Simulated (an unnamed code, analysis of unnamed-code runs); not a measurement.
**BeH2 (Ibam):V_H (site 1), thermodynamic levels from a 72-atom cell**

Wanted: the transition levels of a vacancy in BeH2 (Ibam), from a cell of 72 host atoms with 1 H taken out.

Calculated with the unnamed code; place-levels on PBEsol runs: charge-transition levels and formation energies with image-charge correction and potential alignment at the atomic sites.

### 1. Starting point

The cell holds 71 atoms: 24 Be and 47 H. Its edges and angles: a = 11.555 Å, b = 8.530 Å, c = 9.625 Å, α = 78.8°, β = 46.4°, γ = 54.8°. It derives from BeH2 (space group Ibam). Nearest the centre at fractional (0.751, 0.403, 0.338): Be12 at 1.43 Å, Be4 at 1.44 Å, H32 at 2.13 Å, H39 at 2.32 Å, H52 at 2.33 Å, H48 at 2.38 Å, H68 at 2.41 Å, H60 at 2.48 Å.

Screening for the image-charge correction: ε∞ = (3.63, 3.74, 3.59), ε0 = (4.37, 5.16, 5.26), from a response run on this crystal (DFPT, PBEsol) at that run's own cell.

The cell's shortest repeat is 8.0 Å.

### 2. Charge states

A transition level is the Fermi level at which two charge states cost the same, so each charge needs its own total energy, at its own relaxed structure.

Each atom starts 0.03 Å or so off its site in a random direction. Forces are taken at the zone centre alone. The cell holds 1 electron fewer than the neutral one, with a uniform background that keeps it neutral on the whole.

The sampling was tested on the host first: at the k-points planned (1x1x1 Gamma-centred) its energy lies 0.016 eV an atom from the dense-mesh value, under the bound of 0.02 eV set for this test; that bounds the host's error, not the defect's.

One of the inputs; charge, spin and start change from state to state.

qp1.relax_smeared/input.yaml

```yaml
crystal:
  lattice:
    - [0.0, 8.75735955, 7.53777216]
    - [3.99332615, 0.0, 7.53777216]
    - [3.99332615, 8.75735955, 0.0]
  atoms:
    - { symbol: Be, position: [0.125, 0.625, 0.375] }
    - { symbol: Be, position: [0.375, 0.875, 0.625] }
[... 1 atom line left out ...]
    - { symbol: Be, position: [0.875, 0.375, 0.125] }
[... 2 atom lines left out ...]
    - { symbol: Be, position: [0.625, 0.125, 0.375] }
[... 4 atom lines left out ...]
    - { symbol: Be, position: [0.77468412, 0.22531588, 0.39340939] }
    - { symbol: Be, position: [0.14340939, 0.35659061, 0.02468412] }
[... 5 atom lines left out ...]
    - { symbol: Be, position: [0.60659061, 0.39340939, 0.72531588] }
[... 3 atom lines left out ...]
    - { symbol: Be, position: [0.72531588, 0.27468412, 0.10659061] }
[... 8 atom lines left out ...]
    - { symbol: H, position: [0.75790883, 0.58809582, 0.15254049] }
[... 2 atom lines left out ...]
    - { symbol: H, position: [0.74854513, 0.09745951, 0.16190418] }
    - { symbol: H, position: [0.99854513, 0.34745951, 0.41190418] }
[... 2 atom lines left out ...]
    - { symbol: H, position: [0.59745951, 0.24854513, 0.49209117] }
[... 4 atom lines left out ...]
    - { symbol: H, position: [0.96958051, 0.53041949, 0.21069034] }
[... 1 atom line left out ...]
    - { symbol: H, position: [0.46069034, 0.53930966, 0.71958051] }
[... 1 atom line left out ...]
    - { symbol: H, position: [0.96069034, 0.03930966, 0.21958051] }
[... 3 atom lines left out ...]
    - { symbol: H, position: [0.78041949, 0.21958051, 0.53930966] }
[... 2 atom lines left out ...]
    - { symbol: H, position: [0.53930966, 0.46069034, 0.28041949] }
[... 2 atom lines left out ...]
    - { symbol: H, position: [0.40254049, 0.75145487, 0.50790883] }
[... 1 atom line left out ...]
    - { symbol: H, position: [0.90254049, 0.25145487, 0.00790883] }
[... 7 atom lines left out ...]
    - { symbol: H, position: [0.08809582, 0.25790883, 0.00145487] }
[... 1 atom line left out ...]
    - { symbol: H, position: [0.58809582, 0.75790883, 0.50145487] }
    - { symbol: H, position: [0.83809582, 0.00790883, 0.75145487] }
  host:
    repeats: [1, 1, 1]
    atoms:
      - { symbol: Be, position: [0.125, 0.625, 0.375] }
      - { symbol: Be, position: [0.375, 0.875, 0.625] }
      # ... 70 more atoms of the perfect host
total_charge: 1
basis:
  ecutwfc: 420
  xc_grid: 2
hamiltonian:
  xc: pbesol
kpoints:
  mp_grid: { grid: [1, 1, 1] }
scf:
  occupations: { method: fermi_dirac, width: 0.01 }
  max_iter: 100
output:
  forces: true
  charged_corrections:
    epsilon: [3.63, 3.74, 3.59]
    static_epsilon: [4.37, 5.16, 5.26]
    defect_position: [0.751455, 0.40254, 0.338096]
relax:
  f_tol: 0.01
  max_steps: 80
  random_displacement: { amplitude: 0.03, seed: 4188 }
checkpoint:
  write: "../qp1.relax_smeared.run"
  compress: false
  write_wavefunctions: true
  write_every: 100000
```

Command:

```bash
dft run input.yaml --threads 4 --pin off --max-ram 7536MiB --backend cpu --events-out ev --progress --plain --runs-dir out
```

The run of this state that the levels use, under PBEsol:

qp1.point/input.yaml

```yaml
crystal:
  checkpoint: "../qp1.relax_smeared.run"
  host: checkpoint
total_charge: 1
basis:
  ecutwfc: 420
  xc_grid: 2
hamiltonian:
  xc: pbesol
kpoints:
  mp_grid: { grid: [1, 1, 1] }
scf:
  occupations: { method: fermi_dirac, width: 0.01 }
  max_iter: 100
output:
  forces: true
  eigenvalues: true
  charged_corrections:
    epsilon: [3.63, 3.74, 3.59]
    static_epsilon: [4.37, 5.16, 5.26]
    defect_position: [0.751455, 0.40254, 0.338096]
  eigenstates: { localisation: true }
  populations: true
  band_densities: [{ bands: [v1, v1] }, { bands: [c1, c1] }]
  write_density: true
  write_potential: true
  volumetric_format: npy
  elf: true
checkpoint:
  read: "../qp1.relax_smeared.run"
  write: "../qp1.point.run"
  compress: false
  write_wavefunctions: false
  write_every: 100000
```

Relaxations under PBEsol at the zone centre alone; times on 4 threads of Intel Xeon Platinum 8375C at 2.90GHz (Ice Lake), shared host:

```
charge  moment (μB)  occupations    outcome  steps  largest displacement against the far atoms (Å)  time
     0            1  fermi-dirac  converged      5                                            0.27  28 s
    +1            0  fermi-dirac  converged     13                                            0.95  34 s
```

Single points under PBEsol at the zone centre alone; times on 4 threads of Intel Xeon Platinum 8375C at 2.90GHz (Ice Lake), shared host:

```
charge  moment (μB)  occupations    outcome   time
     0            1  fermi-dirac  converged  9.8 s
    +1            0  fermi-dirac  converged  1.7 s
```

Distances (Å) from the ideal centre to the nearest atoms after relaxation with PBEsol:

```
charge  moment (μB)       1.       2.       3.       4.      5.      6.
     0            1  Be 1.44  Be 1.49   H 2.09   H 2.12  H 2.33  H 2.34
    +1            0   H 2.20   H 2.24  Be 2.26  Be 2.34  H 2.35  H 2.38
```

### 3. Levels against the band edges, PBEsol

A charged cell interacts with its images and the background, and its potential has another zero than the host's. place-levels removes the first by a point-charge model, screened by the static dielectric constant since the ions have relaxed around the charge, and the second by comparing potentials at atoms far from the defect.

The host is a run of the defect-free crystal in the same cutoffs, grids and k-points, so that basis and sampling errors cancel in part in the differences. Its band edges come from a run of the primitive cell that searches the zone for them. Chemical potentials are energies per atom of H (H2 molecule), run with the same functional and cutoff.

levels.point.yaml

```yaml
host:
  run: host.point.run
  levels_from: { run: edges.point.run }
states: [q0_M1.point.run, qp1.point.run]
geometry_from:
  q0_M1.point.run: q0_M1.relax_smeared.run
  qp1.point.run: qp1.relax_smeared.run
  host.point.run: host.relax.run
chemical_potentials:
  H:
    energy: -15.609288
    dataset: "<sha256 of the dataset>"
epsilon: [3.63, 3.74, 3.59]
static_epsilon: [4.37, 5.16, 5.26]
vertical:
  - { from: qp1.point.run, to: qp1.point_neutral.run }
```

Command:

```bash
dft place-levels levels.point.yaml -- --threads 4 --pin off --max-ram 7536MiB
```

Numbers of over 12 decimals in the logs are rounded to 6 here.

What it wrote:

```text
[... repeated set-up lines and file paths are left out, and long positions are rounded to six places ...]
(+1/0) 3.347 eV above the valence edge, 1.632 eV under the conduction edge
formation energy of charge +1: -1.560 eV with the Fermi level at the valence edge
formation energy of charge 0: +1.787 eV with the Fermi level at the valence edge
vertical +1 to 0: no energy, since no alignment is typed
  the change from vertical[0].from (qp1.point.run) to vertical[0].to (qp1.point_neutral.run): by its potential at epsilon [3.63, 3.74, 3.59] it stands at 0.872 0.364 0.300, with an rms radius of about 2.9 Å (1.5 2.0 1.6 Å across the planes of the cell's [...]
  edges by pbesol of host.levels_from (edges.point.run), its mesh sampled to repeats of 31.95 Å (the valence edge +0.007 eV and the conduction edge -0.013 eV from those of the host's own run), gap 4.979 eV; the host is sampled to repeats of 7.99 Å
  the defect's cells are sampled to repeats of 7.99 Å, like sampling
  charge +1: -2905.9777 eV with its correction of +0.223 eV, at epsilon [4.37, 5.16, 5.26], aligned at sites: -0.2965 eV, mean over 9 atomic sites at or beyond 3.99 Å from the defect at [0.7515, 0.4025, 0.3381], with +0.000000 for the charge's moments and [...]
  charge 0: +0.000 eV for its dipole among its images, +0.007 omitted
  of states[1] (qp1.point.run): it parts from the run at its places by a charge that spreads by about 2 Å along one vector (1.1 Å or more is wide), by its potential at epsilon [3.63, 3.74, 3.59], taken for that of held ions (one typed too small widens it), [...]
  of states[0] (q0_M1.point.run): its only k-point is the zone centre, where a defect's energies can be off by tenths of an eV or more: see "From the zone centre to a mesh" in the quickstart; [...]
  of vertical[0].from (qp1.point.run): its only k-point is the zone centre, where a defect's energies can be off by tenths of an eV or more: see "From the zone centre to a mesh" in the quickstart; [...]
  vertical[0].to (qp1.point_neutral.run): levels filled in part (TS 0.002 eV): its energy is of no whole electron's
  of vertical[0].to (qp1.point_neutral.run): its only k-point is the zone centre, where a defect's energies can be off by tenths of an eV or more: see "From the zone centre to a mesh" in the quickstart; [...]
```

It took 0.41 s on 4 threads of Intel Xeon Platinum 8375C at 2.90GHz (Ice Lake), shared host.

Levels between the charges placed, in eV above the valence top:

```
        gap (eV)  (+1/0)
PBEsol      4.98    3.35
```

Corrections by state:

```
charge  moment (μB)  image terms and alignment (eV)  band filling (eV)                               ε used  over the lowest of its charge, as the program ranks them, band filling apart (eV)
    +1          0.0                           0.223                  -  principal values (4.37, 5.16, 5.26)                                                                              0.000
     0          1.0                           0.000                  -                                    -                                                                              0.000
```

The charged structures listed were also run neutral, and place-levels reads from each pair, by the potential or the spins, how wide the charge is by which they differ; that can be the carrier of either run.

```
charge  rms radius (Å)  spread where it is widest against the cell (Å)  wide from (Å)  reading
    +1             2.9                                            1.96           1.13     wide
```

The neutral runs of these pairs need not share the spin of the lowest neutral state, and very wide values only mean spread over the cell.

From the program's caveats on the states, each cut to its opening words:

- charge +1: it parts from the run at its places by a charge that spreads by about 2 Å along one vector (1.1 Å or more is wide), by its potential at epsilon [3.63, 3.74, [...]
- charge +1, 0 (1 μB): its only k-point is the zone centre, where a defect's energies can be off by tenths of an eV or more
- charge +1: its alignment with the host at atomic sites is doubtful: the mean over the far sites moves by +0.3463 eV from their farther parts to their nearer, more than [...]
- charge +1: its alignment with the host at atomic sites is doubtful: the bonds of the host's hydrogens, which are not read, differ in the charged cell from the host's by [...]
- charge +1: the far atoms show a dipole or second moment of the defect's charge, for which the correction takes or leaves out 0.276 eV: further moments aren't read, and [...]
- charge +1: its displacements don't fall off away from the defect: farther atoms stand 0.065 Å off the host's places
- charge 0 (1 μB): its displacements don't fall off away from the defect: farther atoms stand 0.02 Å off the host's places
- charge 0 (1 μB): flagged: stability check not made

The host's formation energy from the elements is -0.062 eV per atom; it sets how far the chemical potentials can move.

Limit set by the element alone; other compounds of these elements are not counted. Chemical potentials from the elements' reference states: Be 0.00 eV, H -0.09 eV. Formation energies (Be-rich), with the Fermi level at the valence top and at the conduction bottom (gap 4.98 eV):

```
charge  at valence top (eV)  at conduction bottom (eV)  correction included (eV)
    +1                -1.65                       3.33                      0.22
     0                 1.69                       1.69                      0.00
```

```csv
Fermi level (eV),lowest formation energy (eV)
0.00,-1.65
0.45,-1.20
0.90,-0.75
1.36,-0.30
1.81,0.16
2.26,0.61
2.72,1.07
3.17,1.52
3.62,1.69
4.07,1.69
4.53,1.69
4.98,1.69
```

Limit set by the element alone; other compounds of these elements are not counted. Chemical potentials from the elements' reference states: H 0.00 eV, Be -0.18 eV. Formation energies (H-rich), with the Fermi level at the valence top and at the conduction bottom (gap 4.98 eV):

```
charge  at valence top (eV)  at conduction bottom (eV)  correction included (eV)
    +1                -1.56                       3.42                      0.22
     0                 1.79                       1.79                      0.00
```

Fermi level (eV), lowest formation energy (eV) and a bar from the least value:
```
     0.00      -1.56 
     0.45      -1.11 ####
     0.90      -0.66 ########
     1.36      -0.20 ############
     1.81       0.25 ################
     2.26       0.70 ####################
     2.72       1.16 ########################
     3.17       1.61 ############################
     3.62       1.79 ##############################
     4.07       1.79 ##############################
     4.53       1.79 ##############################
     4.98       1.79 ##############################
```

### 4. Another choice

In this try the input is made faulty on purpose, to show what that does.

A choice is tested by changing it alone.

levels.try0.yaml is levels.point.yaml with these lines changed:

```diff
-static_epsilon: [4.37, 5.16, 5.26]
+static_epsilon: [3.63, 3.74, 3.59]
```

Command:

```bash
dft place-levels levels.try0.yaml -- --threads 4 --pin off --max-ram 7536MiB
```

What it wrote:

```text
(+1/0) 3.242 eV above the valence edge, 1.737 eV under the conduction edge
formation energy of charge +1: -1.455 eV with the Fermi level at the valence edge
formation energy of charge 0: +1.787 eV with the Fermi level at the valence edge
vertical +1 to 0: no energy, since no alignment is typed
[...]
[... the lines on each state left out ...]
```

Run time: 0.37 s. Hardware: 4 threads of Intel Xeon Platinum 8375C at 2.90GHz (Ice Lake), shared host.

The change: the electronic dielectric constant for relaxed ions.

Levels in eV above the valence top; the changed ones are not the defect's:

```
           gap (eV)  (+1/0)
  changed      4.98    3.24
as set up      4.98    3.35
```

The largest shift is 0.10 eV.

### 5. Summary of results

```json
{"gap of the host": "4.98 eV (PBEsol)", "level (plus 1/0)": "3.35 eV above the valence top", "lowest of the charges placed, just above the valence top (0.02 eV)": "+1", "lowest of the charges placed, just below the conduction bottom (0.02 eV)": "0", "lowest formation energy at mid-gap of the charges run, Be-rich": "0.84 eV", "lowest formation energy at mid-gap of the charges run, H-rich": "0.93 eV"}
```

In words: Of the charges placed (0 and +1), the lowest changes at 3.35 eV (+1/0) above the valence top, in a gap of 4.98 eV. Charges above +1 and below 0 were not placed, so these runs say nothing of levels that involve them. States placed: +1 at 0 μB; 0 at 1 μB. Other spin states or structures, where not listed, weren't placed. The program doubts the alignment of potentials for at least one state, a sign that the cell is small. Keep in mind: sampling at the zone centre alone can move energies of charged and open-shell states by tenths of an eV or more in cells of this size; the images are only 8.0 Å apart; PBEsol makes the gap too small and tends to spread out bound carriers.

[Logs are printed without paths, hosts, clocks, repeated set-up lines and the standing remarks that a program may print on its own settings, such as how far it seeks lower states.]

[Hosts, paths, dates, database ids (printed as entryN), source tags and the programs' standing remarks are cut or masked in the printed files.]

[Where a table of states has a column of steps, it counts the stored structures, which are thinned; the runs took as many ionic steps or more.]

[A defect's name tells the site on which it was built; relaxed atoms can leave that site.]

[For some hosts the program warned that the k-mesh of the response run may be too coarse for force constants and the static dielectric constant; such warnings are not shown here.]
